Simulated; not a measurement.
# EuCuSeO: which magnetic order is lowest, part 2 of 2

Does EuCuSeO prefer parallel or opposed moments?

Plane-wave spin-polarised DFT; first run at LDA with U = 4.8 eV on Cu d and U = 4.8 eV on Eu f; each input names its own settings.

So far, largest site moment (μB): step 2 (run 1 (ferro ++++)) 6.11; step 3 (run 2 (antiferro +−+−)) 6.10.

**4. Start 3: antiferro q=(0,1/2,1/2) +−+−+−−+**

Level of this step: LDA with U = 4.8 eV on Eu f and U = 4.8 eV on Cu d; plane-wave spin-polarised DFT, collinear, default PAW files, self-consistent single point.

Wavevectors q are in fractions of the reciprocal vectors of the first cell as typed.

To compare like with like, the orbital state of the lowest run so far is carried over.

This order needs a doubled cell of 16 atoms.

input.yaml

```yaml
crystal:
  lattice:
    - [4.022163, 0.0, 0.0]
    - [0.0, 8.044326, 0.0]
    - [0.0, 4.022163, 8.99274]
  atoms:
    - { symbol: Eu, position: [0.5, 0.687506, 0.624988], spin: 7.0 }
    - { symbol: Eu, position: [0.5, 0.187506, 0.624988], spin: -7.0 }
    - { symbol: Eu, position: [0.0, 0.062494, 0.375012], spin: 7.0 }
    - { symbol: Eu, position: [0.0, 0.562494, 0.375012], spin: -7.0 }
    - { symbol: Cu, position: [0.0, 0.0, 0.0], spin: 1.0 }
    - { symbol: Cu, position: [0.0, 0.5, 0.0], spin: -1.0 }
    - { symbol: Cu, position: [0.5, 0.25, 0.0], spin: -1.0 }
    - { symbol: Cu, position: [0.5, 0.75, 0.0], spin: 1.0 }
    - { symbol: Se, position: [0.5, 0.9179905, 0.164019] }
    - { symbol: Se, position: [0.5, 0.4179905, 0.164019] }
    - { symbol: Se, position: [0.0, 0.8320095, 0.835981] }
    - { symbol: Se, position: [0.0, 0.3320095, 0.835981] }
    - { symbol: O, position: [0.0, 0.75, 0.5] }
    - { symbol: O, position: [0.0, 0.25, 0.5] }
    - { symbol: O, position: [0.5, 0.0, 0.5] }
    - { symbol: O, position: [0.5, 0.5, 0.5] }
magnetization:
  spin_polarized: true
kpoints:
  mp_grid: { grid: [7, 4, 3] }
hamiltonian:
  xc: lda
  hubbard:
    occupation_matrices:
      a0_more:
        matrix:
          - [0.9979, 0.0, 0.0, 0.0, 0.0, 0.0, 0.0]
          - [0.0, 0.998, 0.0, 0.0, 0.0, 0.0, 0.0]
          - [0.0, 0.0, 0.998, 0.0, 0.0, 0.0, 0.0]
          - [0.0, 0.0, 0.0, 0.3442, 0.0, 0.0, 0.0]
          - [0.0, 0.0, 0.0, 0.0, 0.998, 0.0, 0.0]
          - [0.0, 0.0, 0.0, 0.0, 0.0, 0.998, 0.0]
          - [0.0, 0.0, 0.0, 0.0, 0.0, 0.0, 0.998]
      a0_less:
        matrix:
          - [0.0056, 0.0, 0.0, 0.0, 0.0, 0.0, 0.0]
          - [0.0, 0.0046, 0.0, 0.0, 0.0, -0.0013, 0.0]
          - [0.0, 0.0, 0.0046, 0.0, 0.0, 0.0, 0.0013]
          - [0.0, 0.0, 0.0, 0.0151, 0.0, 0.0, 0.0]
          - [0.0, 0.0, 0.0, 0.0, 0.0057, 0.0, 0.0]
          - [0.0, -0.0013, 0.0, 0.0, 0.0, 0.0082, 0.0]
          - [0.0, 0.0, 0.0013, 0.0, 0.0, 0.0, 0.0082]
      a1_more:
        matrix:
          - [0.9979, 0.0, 0.0, 0.0, 0.0, 0.0, 0.0]
          - [0.0, 0.998, 0.0, 0.0, 0.0, 0.0, 0.0]
          - [0.0, 0.0, 0.998, 0.0, 0.0, 0.0, 0.0]
          - [0.0, 0.0, 0.0, 0.3442, 0.0, 0.0, 0.0]
          - [0.0, 0.0, 0.0, 0.0, 0.998, 0.0, 0.0]
          - [0.0, 0.0, 0.0, 0.0, 0.0, 0.998, 0.0]
          - [0.0, 0.0, 0.0, 0.0, 0.0, 0.0, 0.998]
      a1_less:
        matrix:
          - [0.0056, 0.0, 0.0, 0.0, 0.0, 0.0, 0.0]
          - [0.0, 0.0046, 0.0, 0.0, 0.0, -0.0013, 0.0]
          - [0.0, 0.0, 0.0046, 0.0, 0.0, 0.0, 0.0013]
          - [0.0, 0.0, 0.0, 0.0151, 0.0, 0.0, 0.0]
          - [0.0, 0.0, 0.0, 0.0, 0.0057, 0.0, 0.0]
          - [0.0, -0.0013, 0.0, 0.0, 0.0, 0.0082, 0.0]
          - [0.0, 0.0, 0.0013, 0.0, 0.0, 0.0, 0.0082]
      a2_more:
        matrix:
          - [0.9945, 0.0, 0.0, 0.0, 0.0]
          - [0.0, 0.9819, 0.0, 0.0, 0.0]
          - [0.0, 0.0, 0.9819, 0.0, 0.0]
          - [0.0, 0.0, 0.0, 0.9899, 0.0]
          - [0.0, 0.0, 0.0, 0.0, 0.9933]
      a2_less:
        matrix:
          - [0.994, 0.0, 0.0, 0.0, 0.0]
          - [0.0, 0.9749, 0.0, 0.0, 0.0]
          - [0.0, 0.0, 0.9749, 0.0, 0.0]
          - [0.0, 0.0, 0.0, 0.9865, 0.0]
          - [0.0, 0.0, 0.0, 0.0, 0.9918]
      a3_more:
        matrix:
          - [0.9945, 0.0, 0.0, 0.0, 0.0]
          - [0.0, 0.9819, 0.0, 0.0, 0.0]
          - [0.0, 0.0, 0.9819, 0.0, 0.0]
          - [0.0, 0.0, 0.0, 0.9899, 0.0]
          - [0.0, 0.0, 0.0, 0.0, 0.9933]
      a3_less:
        matrix:
          - [0.994, 0.0, 0.0, 0.0, 0.0]
          - [0.0, 0.9749, 0.0, 0.0, 0.0]
          - [0.0, 0.0, 0.9749, 0.0, 0.0]
          - [0.0, 0.0, 0.0, 0.9865, 0.0]
          - [0.0, 0.0, 0.0, 0.0, 0.9918]
    sites:
      - { site: 0, l: f, u_eff: 4.8, starting_ns: [{ spin: up, occupation_matrix: a0_more }, { spin: down, occupation_matrix: a0_less }] }
      - { site: 1, l: f, u_eff: 4.8, starting_ns: [{ spin: up, occupation_matrix: a0_less }, { spin: down, occupation_matrix: a0_more }] }
      - { site: 2, l: f, u_eff: 4.8, starting_ns: [{ spin: up, occupation_matrix: a1_more }, { spin: down, occupation_matrix: a1_less }] }
      - { site: 3, l: f, u_eff: 4.8, starting_ns: [{ spin: up, occupation_matrix: a1_less }, { spin: down, occupation_matrix: a1_more }] }
      - { site: 4, l: d, u_eff: 4.8, starting_ns: [{ spin: up, occupation_matrix: a2_more }, { spin: down, occupation_matrix: a2_less }] }
      - { site: 5, l: d, u_eff: 4.8, starting_ns: [{ spin: up, occupation_matrix: a2_less }, { spin: down, occupation_matrix: a2_more }] }
      - { site: 6, l: d, u_eff: 4.8, starting_ns: [{ spin: up, occupation_matrix: a3_less }, { spin: down, occupation_matrix: a3_more }] }
      - { site: 7, l: d, u_eff: 4.8, starting_ns: [{ spin: up, occupation_matrix: a3_more }, { spin: down, occupation_matrix: a3_less }] }
    projectors: ortho-atomic
scf:
  occupations: { method: fermi_dirac, width: 0.02 }
  lower_state_search: "off"
checkpoint:
  write: ground.run
  compress: false
  write_wavefunctions: false
  write_every: 100000
```

On the command line:

```console
dft run input.yaml --threads 4 --pin off --max-ram 8192MiB --backend cpu --events-out ev --progress --plain --runs-dir out
```

Numbers of over 12 decimals in the logs are rounded to 6 here.

Log:

```text
[...]
Crystal: 16 atoms, lattice volume = 290.965 Å³
Basis set: ecut = 420 eV, 5675 PW (Γ)
Bands: 159, of which v1, the nominal top of the filled ones, is band 116 counted from 1 (115 counted from 0)
Symmetry: 4 space group operations
[...]
k-points: 28 of 84
[...]
Starting moments: Σ|m| = 32 μB on 8 of 16 sites
[...]
Free energy (F): -84251.810102 eV
[...]
Internal energy: -84251.788003 eV  (E = F + TS)
E sigma→0 (E₀):  -84251.799053 eV
Entropy (-TS):   -0.022099 eV (-1.381 meV/atom)
Fermi energy:    10.597460 eV
[...]
--- Specified on-site occupations, and those of the state reported ---
  electrons in the specified blocks: 64.9908 specified, 64.9789 found
[...]
and 8 further, of a largest change up to 0.0037
Occupation matrices written to <dir>
[key lines of the parts left out:]
SCF converged after 31 iterations
Magnetization: 0.0000 μB (116.0000 up, 116.0000 down)
```

Run time: 81 s. Hardware: 4 threads of Arm Neoverse V1, shared host; peak memory 2.6 GiB; 5.2 min of CPU time.

Site moment by atom:

```
atom  site moment (μB)
 Eu1              6.11
 Eu2             -6.11
 Eu3              6.11
 Eu4             -6.11
 Cu5              0.00
 Cu6              0.00
 Cu7              0.00
 Cu8              0.00
 Se9              0.00
Se10              0.00
Se11              0.00
Se12              0.00
 O13             -0.04
 O14              0.04
 O15             -0.04
 O16              0.04
```

The run ends antiferromagnetic, with moments up to 6.11 μB; some typed moments fell under 0.15 μB, 1.54 meV an atom above the first run in free energy.

**5. Start 4: antiferro q=(0,0,1/2) +−+−+−+−**

The density is converged from the given moments; the state reached depends on that start.

To compare like with like, the orbital state of the lowest run so far is carried over.

This order needs a doubled cell of 16 atoms.

This run holds the same structure in another cell (b 8.044 → 4.022 Å, c 9.851 → 17.985 Å, α 65.9 → 90.0°).

input.yaml, as its differences from that of step 4:

```diff
@@ -3,21 +3,21 @@
     - [4.022163, 0.0, 0.0]
-    - [0.0, 8.044326, 0.0]
-    - [0.0, 4.022163, 8.99274]
+    - [0.0, 4.022163, 0.0]
+    - [0.0, 0.0, 17.98548]
   atoms:
-    - { symbol: Eu, position: [0.5, 0.687506, 0.624988], spin: 7.0 }
-    - { symbol: Eu, position: [0.5, 0.187506, 0.624988], spin: -7.0 }
-    - { symbol: Eu, position: [0.0, 0.062494, 0.375012], spin: 7.0 }
-    - { symbol: Eu, position: [0.0, 0.562494, 0.375012], spin: -7.0 }
+    - { symbol: Eu, position: [0.5, 0.0, 0.312494], spin: 7.0 }
+    - { symbol: Eu, position: [0.5, 0.0, 0.812494], spin: -7.0 }
+    - { symbol: Eu, position: [0.0, 0.5, 0.187506], spin: 7.0 }
+    - { symbol: Eu, position: [0.0, 0.5, 0.687506], spin: -7.0 }
     - { symbol: Cu, position: [0.0, 0.0, 0.0], spin: 1.0 }
-    - { symbol: Cu, position: [0.0, 0.5, 0.0], spin: -1.0 }
-    - { symbol: Cu, position: [0.5, 0.25, 0.0], spin: -1.0 }
-    - { symbol: Cu, position: [0.5, 0.75, 0.0], spin: 1.0 }
-    - { symbol: Se, position: [0.5, 0.9179905, 0.164019] }
-    - { symbol: Se, position: [0.5, 0.4179905, 0.164019] }
-    - { symbol: Se, position: [0.0, 0.8320095, 0.835981] }
-    - { symbol: Se, position: [0.0, 0.3320095, 0.835981] }
-    - { symbol: O, position: [0.0, 0.75, 0.5] }
-    - { symbol: O, position: [0.0, 0.25, 0.5] }
-    - { symbol: O, position: [0.5, 0.0, 0.5] }
-    - { symbol: O, position: [0.5, 0.5, 0.5] }
+    - { symbol: Cu, position: [0.0, 0.0, 0.5], spin: -1.0 }
+    - { symbol: Cu, position: [0.5, 0.5, 0.0], spin: 1.0 }
+    - { symbol: Cu, position: [0.5, 0.5, 0.5], spin: -1.0 }
+    - { symbol: Se, position: [0.5, 0.0, 0.0820095] }
+    - { symbol: Se, position: [0.5, 0.0, 0.5820095] }
+    - { symbol: Se, position: [0.0, 0.5, 0.4179905] }
+    - { symbol: Se, position: [0.0, 0.5, 0.9179905] }
+    - { symbol: O, position: [0.0, 0.0, 0.25] }
+    - { symbol: O, position: [0.0, 0.0, 0.75] }
+    - { symbol: O, position: [0.5, 0.5, 0.25] }
+    - { symbol: O, position: [0.5, 0.5, 0.75] }
 magnetization:
@@ -25,3 +25,3 @@
 kpoints:
-  mp_grid: { grid: [7, 4, 3] }
+  mp_grid: { grid: [8, 8, 2] }
 hamiltonian:
@@ -101,4 +101,4 @@
       - { site: 5, l: d, u_eff: 4.8, starting_ns: [{ spin: up, occupation_matrix: a2_less }, { spin: down, occupation_matrix: a2_more }] }
-      - { site: 6, l: d, u_eff: 4.8, starting_ns: [{ spin: up, occupation_matrix: a3_less }, { spin: down, occupation_matrix: a3_more }] }
-      - { site: 7, l: d, u_eff: 4.8, starting_ns: [{ spin: up, occupation_matrix: a3_more }, { spin: down, occupation_matrix: a3_less }] }
+      - { site: 6, l: d, u_eff: 4.8, starting_ns: [{ spin: up, occupation_matrix: a3_more }, { spin: down, occupation_matrix: a3_less }] }
+      - { site: 7, l: d, u_eff: 4.8, starting_ns: [{ spin: up, occupation_matrix: a3_less }, { spin: down, occupation_matrix: a3_more }] }
     projectors: ortho-atomic
```

Log:

```text
[...]
Crystal: 16 atoms, lattice volume = 290.965 Å³
Basis set: ecut = 420 eV, 5701 PW (Γ)
Bands: 159, of which v1, the nominal top of the filled ones, is band 116 counted from 1 (115 counted from 0)
Symmetry: 8 space group operations
[...]
k-points: 30 of 128
[...]
Starting moments: Σ|m| = 32 μB on 8 of 16 sites
[...]
Free energy (F): -84251.826657 eV
[...]
Internal energy: -84251.799547 eV  (E = F + TS)
E sigma→0 (E₀):  -84251.813102 eV
Entropy (-TS):   -0.027110 eV (-1.694 meV/atom)
Fermi energy:    10.599591 eV
[...]
--- Specified on-site occupations, and those of the state reported ---
  electrons in the specified blocks: 64.9908 specified, 65.0022 found
[...]
and 8 further, of a largest change up to 0.0020
Occupation matrices written to <dir>
[key lines of the parts left out:]
SCF converged after 39 iterations
Magnetization: 0.0000 μB (116.0000 up, 116.0000 down)
```

Run time: 5.7 min. Hardware: 4 threads; peak memory 2.8 GiB; 22 min of CPU time.

The run ends antiferromagnetic, with moments up to 6.11 μB; some typed moments fell under 0.15 μB, 0.507 meV an atom above the first run in free energy.

**6. Ranking**

Lowest of the starts tried; no proof of the ground state; magnetic atoms are those with over 0.25 μB in the lowest state with moments; «order kept» is no where a typed moment turned over or fell under 0.15 μB. Ranking, by row:

```
                     typed order        final state  order kept  energy over the lowest (meV an atom)  energy (meV a magnetic atom)  largest moment (μB)  net moment (μB a cell)  atoms
                      ferro ++++      ferromagnetic          no                                     0                             0                 6.11                   12.35      8
  antiferro q=(0,0,1/2) +-+-+-+-  antiferromagnetic          no                                 0.507                         2.029                 6.11                       0     16
antiferro q=(0,1/2,1/2) +-+-+--+  antiferromagnetic          no                                 1.542                         6.167                6.106                       0     16
                  antiferro +-+-  antiferromagnetic          no                                 1.749                         6.997                6.103                       0      8
```

**7. What came out**

```yaml
lowest_state_found: ferromagnetic (typed ferro ++++)
largest_site_moment_in_that_state: 6.11 μB
net_moment_a_cell_in_that_state: 12.3 μB
next_state: antiferromagnetic, 2.03 meV a magnetic atom higher
```

What this shows: Of the runs that finished, the ferromagnetic state from the start «ferro ++++» lies lowest, with moments up to 6.11 μB, 2.0 meV a magnetic atom below the next, an antiferromagnetic state. These are free energies at a smearing of 0.02 eV; extrapolated to zero width the step to the next state is 2.80 meV a magnetic atom.

To bear in mind: The k meshes of the cells are not all equivalent, which blurs small differences. Only free energies at a smearing of 0.02 eV are compared; with states at the Fermi level the differences shift at zero width. Only 4 distinct collinear end states were compared; further patterns, canted and longer-period orders are not in the ranking. The cell is a computed entry of a database, at its computed volume; whether it is the phase that this substance takes at low temperature was not checked, so the results belong to this structure alone. This state has no gap, for one spin at least. Whether the real crystal is a metal was not checked: correlation or a distortion that this level or cell lacks can open a gap in such compounds, and a U can create order in a metal. Open f shells have many stationary orbital fillings and no spin–orbit coupling acts here, so the state need not be the lowest and spin-only moments miss the orbital part.

[Logs and program files are shortened in this print: banners, set-up blocks, solver, clock and traceback lines can be left out without a mark of their own.]

[Logs are printed without paths, hosts, clocks, repeated set-up lines and the standing remarks that a program may print on its own settings, such as how far it seeks lower states.]

[Hosts, paths, dates, database ids (printed as entryN), source tags and the programs' standing remarks are cut or masked in the printed files.]

[Where a cell is said to come from a database of computed structures, the database is the Materials Project.]
